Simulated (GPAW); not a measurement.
## CdBr2: G0W0 on several meshes in GPAW

Wanted: mesh dependence and cost of G0W0 for CdBr2.

Program: GPAW 26.7.0. Level of theory: LDA and many-body steps on it, plane waves. Results are calculated unless marked as measured.

Report form: the programs' logs are mostly left out.

The database entry behind the starting cell has ideal inner coordinates that were not refined, so it need not match the best structure at ambient conditions.

## (1) Starting point

The cell holds 3 atoms: 1 Cd and 2 Br. Cell: a = 3.985 Å, b = 3.985 Å, c = 14.100 Å, α = 90.0°, β = 90.0°, γ = 120.0°. It derives from CdBr2. Vacuum lies along c.

As a file:

```cif
data_structure
_symmetry_space_group_name_H-M 'P 1'
_symmetry_Int_Tables_number 1
_cell_length_a 3.9850
_cell_length_b 3.9850
_cell_length_c 14.1000
_cell_angle_alpha 90.000
_cell_angle_beta 90.000
_cell_angle_gamma 120.000
_cell_volume 193.91
loop_
_atom_site_label
_atom_site_type_symbol
_atom_site_fract_x
_atom_site_fract_y
_atom_site_fract_z
_atom_site_occupancy
Cd1 Cd 0.33333 0.66667 0.50000 1
Br2 Br 0.66667 0.33333 0.61136 1
Br3 Br 0.00000 0.00000 0.38864 1
```

## (2) Empty states on the mesh, 9×9×1 mesh, 325 bands

This step: GPAW 26.7.0; DFT, LDA, plane waves, PAW.

The sums over transitions need many empty states on a uniform mesh; this step solves for them.

Contents of run.py:

```python
import json
import numpy as np
from gpaw.mpi import world
from gpaw import GPAW

calc = GPAW('gs.gpw').fixed_density(kpts={'size': (9, 9, 1), 'gamma': True},
    parallel={'domain': 1, 'band': 1},
    txt='nscf.txt')
calc.diagonalize_full_hamiltonian(nbands=325)
calc.write('full.gpw', mode='all')
res = {}
kpts = calc.get_ibz_k_points()
res['kpts'] = kpts
res['eigenvalues'] = [calc.get_eigenvalues(kpt=k) for k in range(len(kpts))]
res['n_electrons'] = calc.get_number_of_electrons()

if world.rank == 0:
    with open('result.json', 'w') as f:
        json.dump(res, f, default=lambda x: x.tolist())
```

Command:

```
> mpirun -n 4 gpaw python run.py
```

Wall time 3.5 min (4 MPI ranks of Arm Neoverse V1, shared host); peak memory 6.7 GiB; 14 min of CPU time.

This step gave:

```
gap                                                           : 3.098 eV
k of the valence top                                          : 0, 0, 0
k of the conduction bottom                                    : 0, 0, 0
least direct gap                                              : 3.098 eV
k points computed                                             : 12
lowest point of the top converged band, above the valence top : 80.0814 eV
```

On this mesh the gap is 3.098 eV.

## (3) 9×9×1

G0W0 replaces the xc potential by the self-energy, built once from these orbitals. Only a window of levels is corrected, while the sums run over the empty bands that the input names.

This step: G0W0 on LDA, plane waves, PAW.

Contents of run.py:

```python
import json
import numpy as np
from gpaw.mpi import world
from gpaw.response.g0w0 import G0W0

gw = G0W0('full.gpw',
    filename='gw',
    kpts=[0],
    bands=(11, 15),
    ecut=48,
    nbands=146,
    truncation='2D',
    integrate_gamma='sphere',
    q0_correction=True,
    frequencies={'type': 'nonlinear', 'domega0': 0.15, 'omega2': 15.0},
    eta=0.1,
    nblocksmax=True)
gw.calculate()
res = {mode: {k: v for k, v in r.items() if k != 'sigma_eskwn'}
       for mode, r in gw.all_results.items()}

if world.rank == 0:
    with open('result.json', 'w') as f:
        json.dump(res, f, default=lambda x: x.tolist())
```

Command:

```
> mpirun -n 4 gpaw python run.py
```

It took 2.4 min on 4 MPI ranks; peak memory 2.2 GiB.

This step gave:

```yaml
g0w0_gap_on_the_points_computed: 5.495 eV
least_direct_g0w0_gap_on_the_computed_points: 5.495 eV
z_at_the_valence_top: 0.7802
z_at_the_conduction_bottom: 0.8268
starting_gap_on_the_mesh: 3.098 eV
k_of_the_valence_top: 0, 0, 0
k_of_the_conduction_bottom: 0, 0, 0
```

The gap on the mesh goes from 3.10 eV to 5.50 eV, a correction of +2.40 eV.

## (4) Empty states on the mesh, 6×6×1 mesh, 156 bands

This step: DFT, LDA, plane waves, PAW.

Contents of run.py:

```python
import json
import numpy as np
from gpaw.mpi import world
from gpaw import GPAW

calc = GPAW('gs.gpw').fixed_density(kpts={'size': (6, 6, 1), 'gamma': True},
    nbands=182,
    convergence={'bands': 156},
    update_fermi_level=True,
    txt='nscf.txt')
calc.write('full.gpw', mode='all')
res = {}
kpts = calc.get_ibz_k_points()
res['kpts'] = kpts
res['eigenvalues'] = [calc.get_eigenvalues(kpt=k) for k in range(len(kpts))]
res['n_electrons'] = calc.get_number_of_electrons()

if world.rank == 0:
    with open('result.json', 'w') as f:
        json.dump(res, f, default=lambda x: x.tolist())
```

Command:

```
> mpirun -n 4 gpaw python run.py
```

Run time: 48 s. Hardware: 4 MPI ranks; peak memory 0.98 GiB.

Numbers from this step:

* gap: 3.098 eV
* k of the valence top: 0, 0, 0
* k of the conduction bottom: 0, 0, 0
* least direct gap: 3.098 eV
* k points computed: 7
* lowest point of the top converged band, above the valence top: 49.11 eV

On this mesh the gap is 3.098 eV.

## (5) 6×6×1

This step: G0W0 on LDA, plane waves, PAW.

Contents of run.py:

```python
import json
import numpy as np
from gpaw.mpi import world
from gpaw.response.g0w0 import G0W0

gw = G0W0('full.gpw',
    filename='gw',
    kpts=[0],
    bands=(11, 15),
    ecut=48,
    nbands=146,
    truncation='2D',
    integrate_gamma='sphere',
    q0_correction=True,
    frequencies={'type': 'nonlinear', 'domega0': 0.15, 'omega2': 15.0},
    eta=0.1,
    nblocksmax=True)
gw.calculate()
res = {mode: {k: v for k, v in r.items() if k != 'sigma_eskwn'}
       for mode, r in gw.all_results.items()}

if world.rank == 0:
    with open('result.json', 'w') as f:
        json.dump(res, f, default=lambda x: x.tolist())
```

Command:

```
> mpirun -n 4 gpaw python run.py
```

It took 42 s on 4 MPI ranks; peak memory 1.6 GiB; 2.8 min of CPU time.

Numbers from this step:

```
G0W0 gap on the points computed              : 5.501 eV
least direct G0W0 gap on the computed points : 5.501 eV
Z at the valence top                         : 0.7821
Z at the conduction bottom                   : 0.8184
starting gap on the mesh                     : 3.098 eV
k of the valence top                         : 0, 0, 0
k of the conduction bottom                   : 0, 0, 0
```

Against G0W0 in GPAW (9×9×1 mesh, 146 bands, screening to 48 eV, full frequency, Hilbert transform), the gap moves by +0.006 eV.

## (6) Side by side

Times are wall times on 4 MPI ranks of Arm Neoverse V1, shared host, good to a factor of about two.

```tsv
run	mesh	bands	screening cutoff (eV)	DFT gap (eV)	gap on the mesh (eV)	direct (eV)	time
9×9×1	9×9×1	146	48	3.098	5.495	5.495	2.4 min
6×6×1	6×6×1	146	48	3.098	5.501	5.501	42 s
```

## (7) Summary of results

```
9×9×1        : 5.495 eV
6×6×1        : 5.501 eV
known limits : not at the basis limit; no spin-orbit coupling
```

**Reading.** 6×6×1: +0.006 eV against 9×9×1. Bands and cutoff are finite, so the gap is not at the basis limit. The miss can reach some tenths of an eV and take either sign; the mesh is an error of its own. These stock PAW sets were not made for GW; the filled d or f shell of Br lies in the frozen core, which bears on start and correction. In the G0W0 runs levels were corrected at 1 k point alone, so a gap called «on the mesh» is the least over those, and an edge elsewhere would be missed. The many-body steps are scalar-relativistic: spin-orbit coupling is not in them.

[Paths, hosts, dates, memory and timing lines, banners, echoed tables and standing remarks are left out of the program output.]

[Logs are printed without paths, hosts, clocks, repeated set-up lines and the standing remarks that a program may print on its own settings, such as how far it seeks lower states.]

[Runs of the session that timed out or met a known fault of the program may be left out.]

[Hosts, paths, dates, database ids (printed as entryN), source tags and the programs' standing remarks are cut or masked in the printed files.]
